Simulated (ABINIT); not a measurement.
**Excitons of NaF (Villiaumite): kernels and approximations**

Wanted: excitons and ε₂ of NaF (Villiaumite), with cost.

Program: ABINIT 10.8.3. Level of theory: PBE and many-body steps on it, plane waves. Results are calculated unless marked as measured.

Report form: the programs' logs are mostly left out.

The database entry behind the starting cell differs from later determinations by our own check (0.1 to 0.3 % short, probably kX units), so it need not match the best structure at ambient conditions.

### 1. Starting point

It takes space group Fm-3m (No. 225, cubic). Conventional cell: a = 4.620 Å, b = 4.620 Å, c = 4.620 Å, α = 90.00°, β = 90.00°, γ = 90.00°. Nearest to Na lie 6 F at 2.31 Å. Nearest to F lie 6 Na at 2.31 Å. Farther neighbours and most contacts between anions are not listed.

Structure file:

```cif
data_structure
_symmetry_space_group_name_H-M 'Fm-3m'
_symmetry_Int_Tables_number 225
_cell_length_a 4.6200
_cell_length_b 4.6200
_cell_length_c 4.6200
_cell_angle_alpha 90.000
_cell_angle_beta 90.000
_cell_angle_gamma 90.000
_cell_volume 98.61
loop_
_atom_site_label
_atom_site_type_symbol
_atom_site_symmetry_multiplicity
_atom_site_Wyckoff_symbol
_atom_site_fract_x
_atom_site_fract_y
_atom_site_fract_z
_atom_site_occupancy
Na1 Na 4 a 0.00000 0.00000 0.00000 1
F1 F 4 b 0.50000 0.00000 0.00000 1
```

The cell and positions come from the Crystallography Open Database and are kept as given unless a step says otherwise.

### 2. Empty states on the mesh, 6×6×6 mesh, 151 bands

This step: ABINIT 10.8.3; DFT, PBE, plane waves, norm-conserving pseudopotentials.

The sums over transitions need many empty states on a uniform mesh; this step solves for them.

File run.abi:

```
acell 3*1.0 Angstrom
rprim 
  0.000000000000 2.310000000000 2.310000000000
  2.310000000000 0.000000000000 2.310000000000
  2.310000000000 2.310000000000 0.000000000000
ntypat 2
znucl 11 9
natom 2
typat 1 2
xred 
  0.000000000000 0.000000000000 0.000000000000
  0.500000000000 0.500000000000 0.500000000000
pp_dirpath "pseudos"
pseudos "Na.upf, F.upf"
ecut 38
ngkpt 6 6 6
nshiftk 1
shiftk 0 0 0
kptopt 1
chksymbreak 0
irdden 1
istwfk *1
nband 151
prtvol 0
optdriver 6
gwr_task "HDIAGO"
paral_kgb 0
occopt 1
indata_prefix "in"
outdata_prefix "out"
tmpdata_prefix "tmp"
```

Command:

```
OMP_NUM_THREADS=1 mpirun -n 4 abinit run.abi > log
```

Wall time 16 s (4 MPI ranks of Intel Xeon Platinum 8488C (Sapphire Rapids), shared host); peak memory 1.1 GiB; 64 s of CPU time.

This step gave:

```yaml
gap: 6.390 eV
k_of_the_valence_top: 0, 0, 0
k_of_the_conduction_bottom: 0, 0, 0
least_direct_gap: 6.390 eV
k_points_computed: 16
lowest_point_of_the_top_converged_band_above_the_valence_top: 173.2584 eV
```

On this mesh the gap is 6.390 eV.

The density comes from a self-consistent run that is not shown.

### 3. Screening, 6×6×6 mesh, 143 bands, screening to 239.5 eV

The RPA dielectric matrix is built and inverted for each q.

This step: RPA screening on PBE, plane waves, norm-conserving pseudopotentials.

Edit run.abi of step 2 so:

```diff
@@ -20,10 +20,11 @@
 chksymbreak 0
-irdden 1
 istwfk *1
-nband 151
-prtvol 0
-optdriver 6
-gwr_task "HDIAGO"
-paral_kgb 0
 occopt 1
+irdwfk 1
+optdriver 3
+nband 143
+ecuteps 8.8
+inclvkb 2
+awtr 1
+symchi 1
 indata_prefix "in"
```

Wall time 77 s (4 MPI ranks); peak memory 1.1 GiB; 5.1 min of CPU time.

This step gave:

| Quantity | Value |
| --- | --- |
| ε∞ with local fields, on this mesh, along the program's q direction | 1.800 |
| the same without local fields | 1.9 |
| plasma frequency | 29.91 eV |
| plane waves in the screening matrix | 181 |

Local fields lower ε∞ by 5 %.

### 4. Self-energy, 6×6×6 mesh, 143 bands, screening to 239.5 eV

The self-energy is evaluated for the states that the input lists, and the levels follow from it, in one-shot runs by the linearised quasiparticle equation.

This step: G0W0 on PBE, plane waves, norm-conserving pseudopotentials.

Edit run.abi of step 3 so:

```diff
@@ -23,8 +23,15 @@
 irdwfk 1
-optdriver 3
+optdriver 4
 nband 143
+gwcalctyp 0
+ecutsigx 38
+symsigma 1
+nkptgw 1
+kptgw 
+  0.0000000000 0.0000000000 0.0000000000
+bdgw 
+  6 12
 ecuteps 8.8
-inclvkb 2
-awtr 1
-symchi 1
+irdscr 1
+ppmodel 1
 indata_prefix "in"
```

Wall time 8.1 s (4 MPI ranks); peak memory 0.94 GiB; 31 s of CPU time.

Numbers from this step:

- G0W0 gap on the points computed: 10.57 eV
- starting gap on the mesh: 6.390 eV
- k of the valence top: 0, 0, 0
- k of the conduction bottom: 0, 0, 0
- least direct G0W0 gap on the computed points: 10.57 eV

The gap on the mesh goes from 6.39 eV to 10.57 eV, a correction of +4.18 eV.

The gap opens by 4.175 eV; the next steps shift the empty bands rigidly by 4.175 eV.

### 5. Excitons

Light makes an electron and a hole together. The Bethe-Salpeter equation adds their screened attraction and their exchange, in a window of bands around the gap.

This step: Bethe-Salpeter equation on PBE with a scissors shift, plane waves, norm-conserving pseudopotentials.

Edit run.abi of step 4 so:

```diff
@@ -23,15 +23,17 @@
 irdwfk 1
-optdriver 4
-nband 143
-gwcalctyp 0
-ecutsigx 38
-symsigma 1
-nkptgw 1
-kptgw 
-  0.0000000000 0.0000000000 0.0000000000
-bdgw 
-  6 12
-ecuteps 8.8
+optdriver 99
+bs_calctype 1
+mbpt_sciss 4.175 eV
+bs_loband 6
+nband 10
+bs_exchange_term 1
+bs_coulomb_term 11
+bs_coupling 0
+bs_algorithm 1
+bs_freq_mesh 0 17 0.1 eV
+zcut 0.15 eV
+ecuteps 4
+ecutwfn 19
+inclvkb 2
 irdscr 1
-ppmodel 1
 indata_prefix "in"
```

It took 27 s on 4 MPI ranks; peak memory 0.36 GiB; 1.8 min of CPU time.

This step gave:

- direct gap of the transition levels: 10.57 eV
- transitions in the window: 1296
- first strong exciton (over a fiftieth of the strongest listed): 8.662 eV
- lowest state: 8.662 eV
- binding of the lowest state below the direct gap: 1.903 eV
- Coulomb term of one mesh cell: 1.301 eV

The binding is 1.5 times the screened Coulomb term of one mesh cell (1.30 eV), so it is not shown settled.

The lowest state lies at 8.662 eV, 1.903 eV under the direct gap.

Lines within 3 meV are set at the lowest of them, and the highest group, which the list may cut short, is left out. Lines of the exciton spectrum (strongest = 100):

```csv
position (eV),lines merged,"oscillator strength, relative"
8.662,1,54
8.675,2,100
9.612,1,14
9.618,2,26
10.014,1,0.0
10.021,2,0.0
10.073,2,0.0
10.153,2,0.0
10.162,1,0.0
```

The ε₂ has structure finer than the step of the table below, so its rows give means over 0.5 eV, whole bins alone (the curve runs from 0 to 16.9 eV). Peaks (eV: height): BSE 8.70: 4.85, 9.60: 1.44, 11.30: 1.23, 13.20: 1.72, 15.80: 1.40; no electron-hole interaction 11.60: 1.13, 12.90: 0.946, 13.60: 2.11, 15.60: 1.57, 16.80: 1.03; Kohn-Sham, no shift 7.40: 1.17, 8.80: 0.952, 9.50: 2.24, 11.50: 1.59, 12.60: 1.03, 14.00: 1.92, 14.90: 1.19.

Mean over the three Cartesian directions of q; broadening 0.15 eV; transition window only. Limits: finite bands, cutoff and mesh; exciton not shown settled in the k mesh. ε₂ against photon energy; means over each step:

```csv
photon energy (eV),BSE,no electron-hole interaction,"Kohn-Sham, no shift"
0.5,6.1e-4,2.2e-4,7.0e-4
1.0,0.00124,4.7e-4,0.00142
1.5,0.00190,7.3e-4,0.00220
2.0,0.00263,9.8e-4,0.00310
2.5,0.00345,0.00126,0.00410
3.0,0.00443,0.00156,0.00532
3.5,0.00562,0.00190,0.00687
4.0,0.00709,0.00224,0.00893
4.5,0.00903,0.00266,0.0119
5.0,0.0116,0.00310,0.0168
5.5,0.0154,0.00370,0.0267
6.0,0.0212,0.00434,0.0739
6.5,0.0310,0.00514,0.186
7.0,0.0502,0.00615,0.278
7.5,0.0980,0.00748,0.946
8.0,0.300,0.00923,0.512
8.5,2.52,0.0118,0.500
9.0,1.42,0.0157,0.710
9.5,0.921,0.0230,1.46
10.0,0.365,0.0454,0.361
10.5,0.224,0.178,0.618
11.0,0.700,0.165,1.33
11.5,0.618,0.781,1.36
12.0,0.407,0.721,0.473
12.5,0.380,0.353,0.841
13.0,0.812,0.740,0.866
13.5,0.822,1.31,0.959
14.0,0.501,0.643,1.73
14.5,0.747,0.413,1.23
15.0,0.657,1.13,0.849
15.5,1.08,1.47,0.444
16.0,1.25,0.722,0.277
16.5,1.05,0.651,0.266
```

### 6. Triplet (no exchange term)

Edit run.abi of step 5 so:

```diff
@@ -28,3 +28,3 @@
 nband 10
-bs_exchange_term 1
+bs_exchange_term 0
 bs_coulomb_term 11
@@ -32,3 +32,3 @@
 bs_algorithm 1
-bs_freq_mesh 0 17 0.1 eV
+bs_freq_mesh 0 15 0.1 eV
 zcut 0.15 eV
```

The job ended after 26 s (4 MPI ranks; peak memory 0.36 GiB; 1.7 min of CPU time).

The lowest triplet lies at 8.581 eV; without spin-orbit coupling triplets are dark, so no spectrum is read.

### 7. Beyond Tamm-Dancoff

Edit run.abi of step 6 so:

```diff
@@ -28,5 +28,5 @@
 nband 10
-bs_exchange_term 0
+bs_exchange_term 1
 bs_coulomb_term 11
-bs_coupling 0
+bs_coupling 1
 bs_algorithm 1
```

Run time: 1.9 min. Hardware: 4 MPI ranks; peak memory 0.55 GiB; 7.7 min of CPU time.

Numbers from this step:

```yaml
direct_gap_of_the_transition_levels: 10.57 eV
transitions_in_the_window: 1296
lowest_state: 8.66 eV
binding_of_the_lowest_state_below_the_direct_gap: 1.905 eV
coulomb_term_of_one_mesh_cell: 1.301 eV
```

The binding is 1.5 times the screened Coulomb term of one mesh cell (1.30 eV), so it is not shown settled.

The lowest state lies at 8.660 eV, 1.905 eV under the direct gap.

### 8. Dielectric constant by perturbation theory

The response to a uniform field gives ε∞, a yardstick for the screening that GW builds on its mesh.

This step: DFT, PBE, linear response to an electric field, plane waves, norm-conserving pseudopotentials.

File run.abi:

```
acell 3*1.0 Angstrom
rprim 
  0.000000000000 2.310000000000 2.310000000000
  2.310000000000 0.000000000000 2.310000000000
  2.310000000000 2.310000000000 0.000000000000
ntypat 2
znucl 11 9
natom 2
typat 1 2
xred 
  0.000000000000 0.000000000000 0.000000000000
  0.500000000000 0.500000000000 0.500000000000
pp_dirpath "pseudos"
pseudos "Na.upf, F.upf"
ecut 38
ngkpt 8 8 8
nshiftk 1
shiftk 0.5 0.5 0.5
chksymbreak 0
ndtset 3
nband 8
occopt 1
istwfk *1
nstep 60
tolwfr1 1e-18
iscf2 -3
rfelfd2 2
kptopt2 2
getwfk2 1
tolwfr2 1e-18
rfelfd3 3
kptopt3 2
getwfk3 1
getddk3 2
tolvrs3 1e-08
rfdir 1 1 1
nqpt2 1
nqpt3 1
qpt 0 0 0
prtwf3 0
prtden 0
optforces1 0
optstress1 0
kptopt1 1
indata_prefix "in"
outdata_prefix "out"
tmpdata_prefix "tmp"
```

Elapsed: 1.7 min, on 4 MPI ranks; peak memory 0.52 GiB.

The field response gives a mean ε∞ of 1.88, which the model screening below takes as its input.

### 9. Model screening

This step: Bethe-Salpeter equation on PBE with a scissors shift, plane waves, norm-conserving pseudopotentials.

File run.abi:

```
acell 3*1.0 Angstrom
rprim 
  0.000000000000 2.310000000000 2.310000000000
  2.310000000000 0.000000000000 2.310000000000
  2.310000000000 2.310000000000 0.000000000000
ntypat 2
znucl 11 9
natom 2
typat 1 2
xred 
  0.000000000000 0.000000000000 0.000000000000
  0.500000000000 0.500000000000 0.500000000000
pp_dirpath "pseudos"
pseudos "Na.upf, F.upf"
ecut 38
ngkpt 6 6 6
nshiftk 1
shiftk 0 0 0
kptopt 1
chksymbreak 0
istwfk *1
occopt 1
irdwfk 1
optdriver 99
bs_calctype 1
mbpt_sciss 4.175 eV
bs_loband 6
nband 10
bs_exchange_term 1
bs_coulomb_term 21
bs_coupling 0
bs_algorithm 2
bs_freq_mesh 0 17 0.1 eV
zcut 0.15 eV
ecuteps 4
ecutwfn 19
inclvkb 2
mdf_epsinf 1.88
irdden 1
bs_haydock_niter 300
bs_haydock_tol -0.02 0
indata_prefix "in"
outdata_prefix "out"
tmpdata_prefix "tmp"
```

The job ended after 20 s (4 MPI ranks; peak memory 0.33 GiB; 81 s of CPU time).

This step gave:

```yaml
direct_gap_of_the_transition_levels: 10.57 eV
transitions_in_the_window: 1296
coulomb_term_of_one_mesh_cell: 1.249 eV
```

### 10. Empty states on the mesh, 8×8×8 mesh, 22 bands

This step: DFT, PBE, plane waves, norm-conserving pseudopotentials.

File run.abi:

```
acell 3*1.0 Angstrom
rprim 
  0.000000000000 2.310000000000 2.310000000000
  2.310000000000 0.000000000000 2.310000000000
  2.310000000000 2.310000000000 0.000000000000
ntypat 2
znucl 11 9
natom 2
typat 1 2
xred 
  0.000000000000 0.000000000000 0.000000000000
  0.500000000000 0.500000000000 0.500000000000
pp_dirpath "pseudos"
pseudos "Na.upf, F.upf"
ecut 38
ngkpt 8 8 8
nshiftk 1
shiftk 0.11 0.21 0.31
kptopt 3
chksymbreak 0
iscf -2
irdden 1
istwfk *1
nband 22
nbdbuf 4
tolwfr 1e-09
nstep 60
prtvol 0
indata_prefix "in"
outdata_prefix "out"
tmpdata_prefix "tmp"
```

Elapsed: 54 s, on 4 MPI ranks; peak memory 0.6 GiB; 3.6 min of CPU time.

This step gave:

```yaml
gap: 6.434 eV
k_of_the_valence_top: 0.0138, 0.0263, 0.0388
k_of_the_conduction_bottom: 0.0138, 0.0263, 0.0388
least_direct_gap: 6.434 eV
k_points_computed: 512
lowest_point_of_the_top_converged_band_above_the_valence_top: 27.02 eV
```

On this mesh the gap is 6.434 eV.

### 11. Denser, shifted k mesh (8×8×8)

This step: Bethe-Salpeter equation on PBE with a scissors shift, plane waves, norm-conserving pseudopotentials.

Edit run.abi of step 10 so:

```diff
@@ -20,10 +20,23 @@
 chksymbreak 0
-iscf -2
+istwfk *1
+occopt 1
+irdwfk 1
+optdriver 99
+bs_calctype 1
+mbpt_sciss 4.175 eV
+bs_loband 6
+nband 10
+bs_exchange_term 1
+bs_coulomb_term 21
+bs_coupling 0
+bs_algorithm 2
+bs_freq_mesh 0 17 0.1 eV
+zcut 0.15 eV
+ecuteps 3
+ecutwfn 19
+inclvkb 2
+mdf_epsinf 1.88
 irdden 1
-istwfk *1
-nband 22
-nbdbuf 4
-tolwfr 1e-09
-nstep 60
-prtvol 0
+bs_haydock_niter 300
+bs_haydock_tol -0.02 0
 indata_prefix "in"
```

Wall time 1.9 min (4 MPI ranks); peak memory 1.7 GiB.

This step gave:

```
direct gap of the transition levels : 10.61 eV
transitions in the window           : 3072
Coulomb term of one mesh cell       : 0.9367 eV
```

### 12. Empty states on the mesh, 12×12×12 mesh, 22 bands

This step: DFT, PBE, plane waves, norm-conserving pseudopotentials.

File run.abi:

```
acell 3*1.0 Angstrom
rprim 
  0.000000000000 2.310000000000 2.310000000000
  2.310000000000 0.000000000000 2.310000000000
  2.310000000000 2.310000000000 0.000000000000
ntypat 2
znucl 11 9
natom 2
typat 1 2
xred 
  0.000000000000 0.000000000000 0.000000000000
  0.500000000000 0.500000000000 0.500000000000
pp_dirpath "pseudos"
pseudos "Na.upf, F.upf"
ecut 38
ngkpt 12 12 12
nshiftk 1
shiftk 0.11 0.21 0.31
kptopt 3
chksymbreak 0
iscf -2
irdden 1
istwfk *1
nband 22
nbdbuf 4
tolwfr 1e-09
nstep 60
prtvol 0
indata_prefix "in"
outdata_prefix "out"
tmpdata_prefix "tmp"
```

Wall time 3 min (4 MPI ranks); peak memory 1.4 GiB.

Numbers from this step:

```yaml
gap: 6.409 eV
k_of_the_valence_top: 0.0092, 0.0175, 0.0258
k_of_the_conduction_bottom: 0.0092, 0.0175, 0.0258
least_direct_gap: 6.409 eV
k_points_computed: 1728
lowest_point_of_the_top_converged_band_above_the_valence_top: 26.98 eV
```

On this mesh the gap is 6.409 eV.

### 13. Denser, shifted k mesh (12×12×12)

This step: Bethe-Salpeter equation on PBE with a scissors shift, plane waves, norm-conserving pseudopotentials.

Edit run.abi of step 12 so:

```diff
@@ -20,10 +20,23 @@
 chksymbreak 0
-iscf -2
+istwfk *1
+occopt 1
+irdwfk 1
+optdriver 99
+bs_calctype 1
+mbpt_sciss 4.175 eV
+bs_loband 6
+nband 10
+bs_exchange_term 1
+bs_coulomb_term 21
+bs_coupling 0
+bs_algorithm 2
+bs_freq_mesh 0 17 0.1 eV
+zcut 0.15 eV
+ecuteps 3
+ecutwfn 19
+inclvkb 2
+mdf_epsinf 1.88
 irdden 1
-istwfk *1
-nband 22
-nbdbuf 4
-tolwfr 1e-09
-nstep 60
-prtvol 0
+bs_haydock_niter 300
+bs_haydock_tol -0.02 0
 indata_prefix "in"
```

The job ended after 20 min (4 MPI ranks; peak memory 5.3 GiB; 81 min of CPU time).

This step gave:

- direct gap of the transition levels: 10.58 eV
- transitions in the window: 10368
- Coulomb term of one mesh cell: 0.6244 eV

### 14. Screening cutoff above the file's

Edit run.abi of step 13 so:

```diff
@@ -15,6 +15,6 @@
 ecut 38
-ngkpt 12 12 12
+ngkpt 6 6 6
 nshiftk 1
-shiftk 0.11 0.21 0.31
-kptopt 3
+shiftk 0 0 0
+kptopt 1
 chksymbreak 0
@@ -29,14 +29,11 @@
 bs_exchange_term 1
-bs_coulomb_term 21
+bs_coulomb_term 11
 bs_coupling 0
-bs_algorithm 2
-bs_freq_mesh 0 17 0.1 eV
+bs_algorithm 1
+bs_freq_mesh 0 14 0.1 eV
 zcut 0.15 eV
-ecuteps 3
+ecuteps 26.4
 ecutwfn 19
 inclvkb 2
-mdf_epsinf 1.88
-irdden 1
-bs_haydock_niter 300
-bs_haydock_tol -0.02 0
+irdscr 1
 indata_prefix "in"
```

The job ended after 58 s (4 MPI ranks; peak memory 0.47 GiB).

The run ended normally, though the input holds a fault or crude settings.

The fault put into this input: screening cutoff above the file's.

### 15. The runs together

Times are wall times on 4 MPI ranks of Intel Xeon Platinum 8488C (Sapphire Rapids), shared host, good to a factor of about two.

```csv
run,mesh,transitions,broadening (eV),direct gap (eV),lowest state (eV),binding (eV),mesh cell's term (eV),tallest peak (eV),height,time
excitons,6×6×6,1296,0.15,10.565,8.662,1.903,1.301,8.70,4.85,27 s
triplet (no exchange term),6×6×6,1296,0.15,10.565,8.581,1.984,1.301,-,-,26 s
beyond Tamm-Dancoff,6×6×6,1296,0.15,10.565,8.660,1.905,1.301,8.70,4.86,1.9 min
model screening,6×6×6,1296,0.15,10.565,-,-,1.249,8.80,4.78,20 s
"denser, shifted k mesh (8×8×8)",8×8×8,3072,0.15,10.609,-,-,0.937,8.80,5.96,1.9 min
"denser, shifted k mesh (12×12×12)",12×12×12,10368,0.15,10.585,-,-,0.624,8.80,6.09,20 min
```

### 16. What came out

| Quantity | Value |
| --- | --- |
| excitons | lowest state 8.662 eV (not settled in the k mesh) |
| triplet (no exchange term) | lowest state 8.581 eV (not settled in the k mesh) |
| beyond Tamm-Dancoff | lowest state 8.660 eV (not settled in the k mesh) |
| model screening | tallest peak 8.8 eV |
| denser, shifted k mesh (8×8×8) | tallest peak 8.8 eV |
| denser, shifted k mesh (12×12×12) | tallest peak 8.8 eV |

What this shows: On the 6×6×6 mesh the lowest exciton lies at 8.662 eV, 1.903 eV below the direct gap; one cell of the mesh carries a screened Coulomb term of 1.30 eV, so this binding is not shown settled. Triplet (no exchange term), against «excitons (6×6×6)»: the lowest state moves by −0.081 eV (keys changed: bs_exchange_term and bs_freq_mesh). Triplets are dark. Beyond Tamm-Dancoff, against «excitons (6×6×6)»: the lowest state stays within 0.01 eV (keys changed: bs_coupling and bs_freq_mesh). Model screening, against «excitons (6×6×6)»: the tallest peak goes from 8.70 eV to 8.80 eV (keys changed: bs_coulomb_term, bs_algorithm, irdscr, mdf_epsinf, irdden, bs_haydock_niter and bs_haydock_tol). Denser, shifted k mesh (8×8×8), against «model screening (6×6×6)»: the tallest peak stays (keys changed: ngkpt, shiftk, kptopt and ecuteps). Denser, shifted k mesh (12×12×12), against «denser, shifted k mesh (8×8×8)»: the tallest peak stays (keys changed: ngkpt). For «beyond Tamm-Dancoff» the program prints the energy to 0.01 eV alone, so further digits and smaller shifts mean nothing. A rigid shift treats all transitions alike. In the G0W0 table the openings from the upper filled bands to the empty bands at the same k run from +4.18 to +4.43 eV (median +4.43), where the shift is +4.17 eV, so peaks stand off by such differences. Lines within a few meV of each other can be one level split by numerical noise, or distinct levels. Screening is static and electronic alone, and only transitions inside the band window count.

[Paths, hosts, dates, memory and timing lines, banners, echoed tables and standing remarks are left out of the program output.]

[Logs are printed without paths, hosts, clocks, repeated set-up lines and the standing remarks that a program may print on its own settings, such as how far it seeks lower states.]

[Runs of the session that timed out or met a known fault of the program may be left out.]

[Hosts, paths, dates, database ids (printed as entryN), source tags and the programs' standing remarks are cut or masked in the printed files.]

[G0W0 gaps are taken among the corrected bands and points alone; a level outside them can change the order at an edge.]

[Where the unnamed code stands beside ABINIT at settings called matched, ABINIT's density can come from a denser mesh and the files from another edition; pairs whose starting gaps differed by over 0.03 eV were left out, so agreement reads better than it is.]
